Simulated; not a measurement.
# Cost against accuracy in the optics of WS2 (model structure), part 2 of 2

How far do the settings move the optical read-outs of WS2 (model structure)? The structure is a model built here, which may or may not match a known phase.

DFT, PBE, plane-wave PAW, default files, scalar-relativistic, independent-particle optical response without local fields.

So far. Step 4 (Sum at the mesh points, 17×17×1): The static polarisability stays at 6.59 Å and the least direct gap goes from 1.81 to 1.93 eV, in 57 % of the base run's time. Step 5 (Functional LDA): The static polarisability goes from 6.59 to 6.75 Å, the least direct gap goes from 1.81 to 1.79 eV, the onset goes from 1.81 to 1.79 eV and the strongest peak goes from 3.04 to 3.05 eV, at about the same cost.

## (6) A changed input

In this try the input is made faulty on purpose, to show what that does.

This step: DFT, PBE, plane-wave PAW, default files, scalar-relativistic, independent-particle optical response without local fields.

File input.yaml:

```yaml
crystal:
  lattice:
    - [3.1873655038, 0.0, 0.0]
    - [-1.5936827519, 2.7603394975, 0.0]
    - [0.0, 0.0, 18.14]
  atoms:
    - { symbol: W, position: [0.0, 0.0, 0.5] }
    - { symbol: S, position: [0.6666666667, 0.3333333333, 0.413384777] }
    - { symbol: S, position: [0.6666666667, 0.3333333333, 0.586615223] }
kpoints:
  mp_grid: { grid: [10, 10, 1] }
scf:
  occupations: { method: fixed }
  max_iter: 3
  convergence: { accept_max_iter: true }
hamiltonian:
  xc: pbe
  pseudopotentials: { kind: paw }
output:
  optics:
    e_range: [0, 20]
    de: 0.05
    sigma: 0.05
    nscf_kmesh: { grid: [18, 18, 1] }
    bands: { spectra_wanted_up_to: 20 }
```

Launch:

```sh
dft run input.yaml --threads 4 --pin off --max-ram 8192MiB --backend cpu --events-out ev --progress --plain --runs-dir out
```

Numbers of over 12 decimals in the logs are rounded to 6 here.

The program printed:

```text
Warning: scf.convergence.dr2_threshold = 1e-7 eV is looser than 1e-11 eV, the default for `output.optics` on PAW and all-electron files, and scf.convergence.accept_max_iter lets an SCF close with it unmet: empty levels that such a close leaves unsettled move lines of the spectra; remove scf.convergence.accept_max_iter, and set scf.convergence.dr2_threshold to the tightest value that every SCF of the run reaches
settings of this run that can trade accuracy for cost: scf.convergence.accept_max_iter: true. Do not mix this run's numbers with those of runs without the same settings; the input reference describes each key
Engine: dft, aarch64-unknown-linux-gnu
Pseudopotentials: kind: paw
Pseudopotential: W, paw, valence charge 14, recommended cutoff 420 eV (normal), W.paw
Pseudopotential: S, paw, valence charge 6, recommended cutoff 420 eV (normal), S.paw
Functional definition: PBE
  parameter kappa = 0.804
  parameter beta = 0.066725
  exchange = pbe_x(kappa = kappa, mu = beta*pi^2/3)
  correlation = pbe_c(beta = beta)
Crystal: 3 atoms, lattice volume = 159.600 Å³
Basis set: ecut = 420 eV, 3145 PW (Γ)
Bands: 17, of which v1, the nominal top of the filled ones, is band 13 counted from 1 (12 counted from 0)
Symmetry: 12 space group operations
Space group: P-6m2 (ITA 187), of the structure as read, at distance tolerance 5.4e-5 Å
k-points: 14 of 100 (time reversal used)
Non-local potential: W, projectors of the file, l = 0: 3, l = 1: 2, l = 2: 2, l = 3: 1
Non-local potential: S, projectors of the file, l = 0: 2, l = 1: 2, l = 2: 2
PAW form: soft (Blöchl's): semilocal exchange-correlation on the pseudo side does not see the compensation charge
PAW one-centre angular grid: W, 590 points (default); XC on 64 Gauss nodes
PAW one-centre angular grid: S, 110 points (default); XC on 64 Gauss nodes
Initial density: superposition of atomic densities (neutral atoms: chi_scale 0, normalization atom), corrected by the library's trained network
Initial wavefunctions: pseudopotential atomic-orbital guess
Functional: x = pbe(κ = 0.804, μ = 0.219515), c = pbe(β = 0.066725)
SCF iter   1: F=—  HF=-12191.431439 eV  |F-HF|=—  |Δ(HF+E_count)|=         —  Δρ=3.31e-3  dr2=2.15e-2  ethr=1.77e-3  ⟨swp⟩=8.6  Hψ=3239  notcnv=0
preconditioner: auto → none  [insulator: Δε(μ)=1.999 eV  Ē_g=8.652 eV  n_scr=10 (ndim 8)  ℏωp=12.5 eV  f_vac=0.632  ε∞_Penn≈3.1]
SCF iter   2: F=—  HF=-12191.444768 eV  |F-HF|=—  |Δ(HF+E_count)|=   1.33e-2  Δρ=3.56e-3  dr2=6.77e-2  ethr=8.28e-5  ⟨swp⟩=6.6  Hψ=1907  notcnv=0
SCF iter   3: F=-12191.436399 eV  HF=-12191.435373 eV  |F-HF|=1.03e-3  |Δ(HF+E_count)|=   9.39e-3  Δρ=1.25e-3  dr2=1.60e-3  ethr=8.28e-5  ⟨swp⟩=6.4  Hψ=1810  notcnv=0
stopped at the declared iteration budget: scf.max_iter = 3 spent with dr2 = 1.6e-3 eV against the standard gate 1.0e-7 eV (scf.convergence.accept_max_iter; the run is reported unconverged — every observable carries the unconverged density's error)
SCF 1 stopped at its iteration budget after 3 iterations (unconverged): F = -12191.436399 eV  dr2 = 1.60e-3
  greatest PAW one-centre occupation: 1.000 electrons in one spin orbital (limit 2), on the W atom at site 0 (counted from 0), in its partial waves of l = 0
NSCF: frozen V_eff on 37 k-points
NSCF: frozen V_eff on 1 k-points
[...]
output.optics: what the bands over the 67 summed would add to eps1, eps2 and the energy-loss function is held between a lower and an upper bound (7 Lanczos steps). eps1, eps2 and their loss function (loss_summed_bands) are given on every row as the summed bands alone make them. Along an axis, on a row where the two bounds hold the loss function to about 1 % of the greater of itself and 0.5 % of |1/eps|, its cell (loss_completed) is given, with the completed eps1 and eps2 that it is formed of (a cell that is left empty reads nan in the table and null in the record). The two bounds hold it so along every axis on all 401 rows up to 20.000 eV. [rest of the remark cut]
SCF stopped at the declared iteration budget after 3 iterations (unconverged)
Free energy (F): -12191.436399 eV
Harris-Foulkes:  -12191.435373 eV  (|F-HF|=1.03e-3)
Internal energy: -12191.436399 eV  (E = F + TS)
E sigma→0 (E₀):  -12191.436399 eV
Fermi energy:    -0.196445 eV
--- Per-component energies (eV) ---
  E_band       = -477.914951
  E_kinetic    = 665.140629
  E_local      = -13647.210908  (includes V_loc(G=0)·N_el)
  E_nonlocal   = 57.326287
  E_hartree    = 6499.959242
  E_xc         = -461.635422
  E_vxc        = -414.312958  (∫ρ·V_xc dr)
  E_paw        = -9763.122114  (= ΣΔE_a)
  E_vpaw       = -135.107960  (= ΣTr[D̂ρ^β])
  E_aug_tail   = -0.000060  (compensation charges beyond the density's cutoff)
  E_ewald      = 4458.105947
  E_smearing   = -0.000000  (= −TS)
  E_closure    = -0.000000  (closes the sum)
  Σ components = -12191.436399   (vs F -12191.436399, Δ=0.00e0)
--- Band table (eV; the first three rows and the last of 14) ---
  k-point 0: bands = [... 9 lower, -2.2458, -1.7756, -1.7756, -0.1964, 2.7126, 2.7126, 2.8627, 2.8627]
  k-point 1: bands = [... 9 lower, -2.7755, -2.0245, -1.5343, -0.2872, 2.4973, 2.5915, 2.7217, 3.0078]
  k-point 2: bands = [... 9 lower, -2.5570, -2.4253, -1.6287, -0.7031, 2.1295, 2.4579, 2.7338, 3.6218]
  k-point 13: bands = [... 9 lower, -3.9647, -3.4528, -2.4176, -0.3198, 1.8366, 3.2198, 3.6801, 5.2187]
settings of this run that can trade accuracy for cost: scf.convergence.accept_max_iter: true. Do not mix this run's numbers with those of runs without the same settings; the input reference describes each key
```

The job ended after 32 s (4 threads of Arm Neoverse V2, shared host; peak memory 0.99 GiB).

In the SCF lines HF is the Harris–Foulkes energy and dr2 the Hartree energy of the density residual, in eV; the loop may stop once dr2 is under the threshold and the program's other checks hold. Hψ counts applications of the Hamiltonian.

No converged result was reached; the numbers in the log don't describe the system.

The fault put into the input: a ground state stopped after two or three iterations (scf.convergence = {"accept_max_iter": true}).

The cure is to go back to the base run's input.

## (7) Uniaxial strain, x -4.0 %

How does the response follow a deformation of the cell?

input.yaml, the sections that differ from step 6:

```yaml
crystal:
  lattice:
    - [3.0598708837, 0.0, 0.0]
    - [-1.5299354418, 2.7603394975, 0.0]
    - [0.0, 0.0, 18.14]
  atoms:
    - { symbol: W, position: [0.0, 0.0, 0.5] }
    - { symbol: S, position: [0.6666666667, 0.3333333333, 0.413384777] }
    - { symbol: S, position: [0.6666666667, 0.3333333333, 0.586615223] }
scf:
  occupations: { method: fixed }
# kpoints, hamiltonian, output: as in step 6
```

The program printed:

```text
[...]
Crystal: 3 atoms, lattice volume = 153.216 Å³
Basis set: ecut = 420 eV, 2997 PW (Γ)
Bands: 17, of which v1, the nominal top of the filled ones, is band 13 counted from 1 (12 counted from 0)
[...]
k-points: 31 of 100 (time reversal used)
[...]
SCF 1 converged in 9 iterations: F = -12191.353576 eV  dr2 = 1.07e-12
[...]
SCF converged after 9 iterations
Free energy (F): -12191.353576 eV
[...]
Fermi energy:    0.032154 eV
[...]
(head of the table of spectra)
# eps_inf(xx yy zz) = 5.393568 5.504679 3.434828
# eps_inf_bands = all
# eps_inf_summed_bands(xx yy zz) = 5.381540 5.492515 3.424039
# eps_inf_completed(xx yy zz) = 5.393568 5.504679 3.434828
# k_sum = mesh_cells
# eps2_relative_error = 0.0012
# eps_inf_relative_error = 0.0038
# f_sum_n_eff(xx yy zz) = 21.883167 21.868771 22.094878 of n_electrons = 26.000000
# f_sum_n_eff_momentum_only(xx yy zz) = 22.729512 22.711185 22.856271
# n_bands = 65
# n_bands_set_by = photon_energy
# valid_up_to_ev = 27.419081
# evaluated_top_ev = 103.200000
# all_electron_strengths = true
# band_completion = completed
# lanczos_steps = 7
# wanted_up_to_ev = 20.000000
# change_inside_cells = 0.0011 (estimated)
```

It took 62 s on 4 threads; peak memory 1.4 GiB.

Read-outs, printed or worked out from the files:

```
static polarisability along x                         : 6.342 Å
onset (0.5 % absorbance, or the direct gap if higher) : 2.036 eV
strongest absorbance peak                             : 4.258 eV
peak absorbance                                       : 26.51 %
least direct gap on the mesh                          : 2.036 eV
bands summed                                          : 65
spectra valid up to                                   : 27.42 eV
electrons in the f-sum                                : 21.88
```

The atoms keep their fractional positions in the strained cell; they aren't relaxed.

The static polarisability goes from 6.59 to 6.34 Å, the least direct gap goes from 1.81 to 2.04 eV, the onset goes from 1.81 to 2.04 eV and the strongest peak, at 3.04 eV before, now lies at 4.26 eV (another peak of like height takes the lead), at 2.2 times the base run's time.

## (8) Functional PBEsol

Against step 3, at the same geometry, the functional changes.

This step: DFT, PBEsol, plane-wave PAW, default files, scalar-relativistic, independent-particle optical response without local fields.

Changes to input.yaml since step 7:

```diff
@@ -2,4 +2,4 @@
   lattice:
-    - [3.0598708837, 0.0, 0.0]
-    - [-1.5299354418, 2.7603394975, 0.0]
+    - [3.1873655038, 0.0, 0.0]
+    - [-1.5936827519, 2.7603394975, 0.0]
     - [0.0, 0.0, 18.14]
@@ -14,3 +14,3 @@
 hamiltonian:
-  xc: pbe
+  xc: pbesol
   pseudopotentials: { kind: paw }
```

Total energies of two functionals don't compare.

The program printed:

```text
[...]
Crystal: 3 atoms, lattice volume = 159.600 Å³
Basis set: ecut = 420 eV, 3145 PW (Γ)
Bands: 17, of which v1, the nominal top of the filled ones, is band 13 counted from 1 (12 counted from 0)
[...]
k-points: 14 of 100 (time reversal used)
[...]
SCF 1 converged in 10 iterations: F = -12029.030509 eV  dr2 = 1.05e-12
[...]
SCF converged after 10 iterations
Free energy (F): -12029.030509 eV
[...]
Fermi energy:    -0.210569 eV
[...]
(head of the table of spectra)
# eps_inf(xx yy zz) = 5.616327 5.616327 3.390144
# eps_inf_bands = all
# eps_inf_summed_bands(xx yy zz) = 5.604526 5.604526 3.379551
# eps_inf_completed(xx yy zz) = 5.616327 5.616327 3.390144
# k_sum = mesh_cells
# eps2_relative_error = 0.0012
# eps_inf_relative_error = 0.0038
# f_sum_n_eff(xx yy zz) = 21.871033 21.871033 22.061582 of n_electrons = 26.000000
# f_sum_n_eff_momentum_only(xx yy zz) = 22.721886 22.721886 22.846253
# n_bands = 67
# n_bands_set_by = photon_energy
# valid_up_to_ev = 27.048439
# evaluated_top_ev = 103.600000
# all_electron_strengths = true
# band_completion = completed
# lanczos_steps = 7
# wanted_up_to_ev = 20.000000
# change_inside_cells = 0.0010 (estimated)
```

Run time: 31 s. Hardware: 4 threads; peak memory 1 GiB; 2 min of CPU time.

Read-outs, printed or worked out from the files:

- static polarisability along x: 6.664 Å
- onset (0.5 % absorbance, or the direct gap if higher): 1.799 eV
- strongest absorbance peak: 3.052 eV
- peak absorbance: 28.84 %
- least direct gap on the mesh: 1.799 eV
- bands summed: 67
- spectra valid up to: 27.05 eV
- electrons in the f-sum: 21.87

The absorbance of the free sheet has structure finer than the step of the table below, so its rows give means over 0.5 eV, whole bins alone (the curve runs from 0 to 20 eV). Peaks (eV: height): base run 3.05: 27.7, 4.10: 20.6, 4.50: 19.1, 5.70: 19.7, 6.60: 20.2, 7.35: 19.1, 11.35: 17.0; functional PBEsol 3.05: 28.8, 4.05: 20.1, 4.50: 19.3, 5.65: 19.0, 6.60: 19.7, 7.35: 20.3, 11.25: 18.2.

The runs together. The absorbance of the free sheet by photon energy; means over each step:

```csv
photon energy (eV),base run (%),functional PBEsol (%)
1.0,0,0
1.5,0.0105,0.0193
2.0,3.73,3.78
2.5,7.00,6.74
3.0,20.6,20.8
3.5,12.5,12.4
4.0,14.5,15.7
4.5,16.7,16.7
5.0,16.2,16.2
5.5,15.8,16.0
6.0,14.7,14.5
6.5,15.7,16.0
7.0,14.3,14.3
7.5,12.2,11.9
8.0,9.64,9.92
8.5,11.6,11.8
9.0,8.70,9.01
9.5,10.6,10.8
10.0,12.7,13.0
10.5,11.7,11.3
11.0,13.6,14.1
11.5,12.9,12.3
12.0,11.5,11.2
12.5,10.8,10.6
13.0,11.0,10.9
13.5,8.32,7.94
14.0,8.94,8.67
14.5,6.92,6.68
15.0,6.88,6.67
15.5,5.81,5.82
16.0,6.62,6.48
16.5,4.62,4.52
17.0,3.82,3.75
17.5,3.82,3.74
18.0,3.36,3.29
18.5,2.59,2.51
19.0,2.06,2.07
19.5,1.66,1.62
```

The static polarisability goes from 6.59 to 6.66 Å, the least direct gap goes from 1.81 to 1.80 eV, the onset goes from 1.81 to 1.80 eV and the strongest peak goes from 3.04 to 3.05 eV, at about the same cost.

## (9) Cost and result

Missteps, static runs and runs along another axis are left out of this table.

Times are for 4 threads of Arm Neoverse V2, shared host. The runs compared:

| no. | run | static polarisability along x (Å) | least direct gap on the mesh (eV) | time | memory (GiB) |
| --- | --- | --- | --- | --- | --- |
| 1 | spectrum | 6.589 | 1.810 | 28 s | 0.99 |
| 2 | sum at the mesh points, 17×17×1 (k not converged) | 6.590 | 1.930 | 16 s | 0.60 |
| 3 | functional LDA | 6.753 | 1.791 | 31 s | 0.99 |
| 4 | uniaxial strain, x -4.0 % | 6.342 | 2.036 | 62 s | 1.4 |
| 5 | functional PBEsol | 6.664 | 1.799 | 31 s | 1.00 |

## (10) Results

```
static polarisability along x                         : 6.59 Å
onset (0.5 % absorbance, or the direct gap if higher) : 1.81 eV
strongest absorbance peak                             : 3.04 eV
peak absorbance                                       : 27.8 %
```

What this shows: The static polarisability, missteps apart, moves most in “uniaxial strain, x -4.0 %” (-4 %), “functional LDA” (+2 %) and “functional PBEsol” (+1 %). It changes by under 1 % in “sum at the mesh points, 17×17×1”. Lines 0.05 eV wide carry a tail of absorption under the direct gap, past the threshold already at 1.76 eV. Across the runs of step 9 the static polarisability along x runs from 6.34 Å (uniaxial strain, x -4.0 %) to 6.75 Å (functional LDA), while the wall time spans a factor of 3.8. Excitons and phonon-assisted transitions are missing, and so are local fields; PBE gaps are as a rule too small, which pulls the onset down and the polarisability up. In the base run ε includes the program's bounded estimate of what the bands above those summed add. Spin-orbit coupling is left out although heavy atoms are present. In the base run the cell is 18.1 Å high, and the in-plane polarisability is (ε − 1) times that height over 4π; a run in another cell uses its own height.

[Logs are printed without paths, hosts, clocks, repeated set-up lines and the standing remarks that a program may print on its own settings, such as how far it seeks lower states.]

[Hosts, paths, dates, database ids (printed as entryN), source tags and the programs' standing remarks are cut or masked in the printed files.]
